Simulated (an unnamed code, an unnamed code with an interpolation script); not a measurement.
Rows from a G0W0 calculation on Na3P (P6_3/mmc) (unnamed code; G0W0 on LDA, plane waves, PAW; PAW set soft_1; 6×6×2 mesh, 788 empty bands, screening to 150 eV, PAW set soft_1 files), in eV. Spin-orbit coupling is left out.

```
row      Σx     Σc     Vxc     Z
  A   -5.75  -3.65   -9.72  0.69
  B   -6.10  -2.76   -9.02  0.69
  C  -12.43   2.53   -9.60  0.56
  D  -13.87   1.38  -12.09  0.64
  E  -13.90   1.55  -11.94  0.63
  F  -13.95   1.54  -12.01  0.64
```

Question: Which rows are filled states and which are empty ones, and how can one tell?

Filled: C, D, E and F. Empty: A and B. The sign of Σc tells: for a filled state bare exchange, which holds its interaction with itself, lies below Vxc (Σx − Vxc is -1.8 eV or lower here) and screening gives part back as a positive Σc. For an empty state Σx lies above Vxc (+2.9 eV or more) and the Coulomb hole leaves Σc negative.

The run (unnamed code, G0W0, LDA, Na3P, 8 atoms, k-mesh 6×6×2, cutoff 420 eV, 788 empty bands, screening cutoff 150 eV, contour deformation) took 3.2 min on 1 × NVIDIA H100 80GB HBM3 (shared by up to 6 runs) with 2 threads of AMD EPYC 7R13 (Zen 3), shared host.

[Paths, hosts, dates, memory and timing lines, banners, echoed tables and standing remarks are left out of the program output.]

[Logs are printed without paths, hosts, clocks, repeated set-up lines and the standing remarks that a program may print on its own settings, such as how far it seeks lower states.]

[Runs of the session that timed out or met a known fault of the program may be left out.]

[Hosts, paths, dates, database ids (printed as entryN), source tags and the programs' standing remarks are cut or masked in the printed files.]
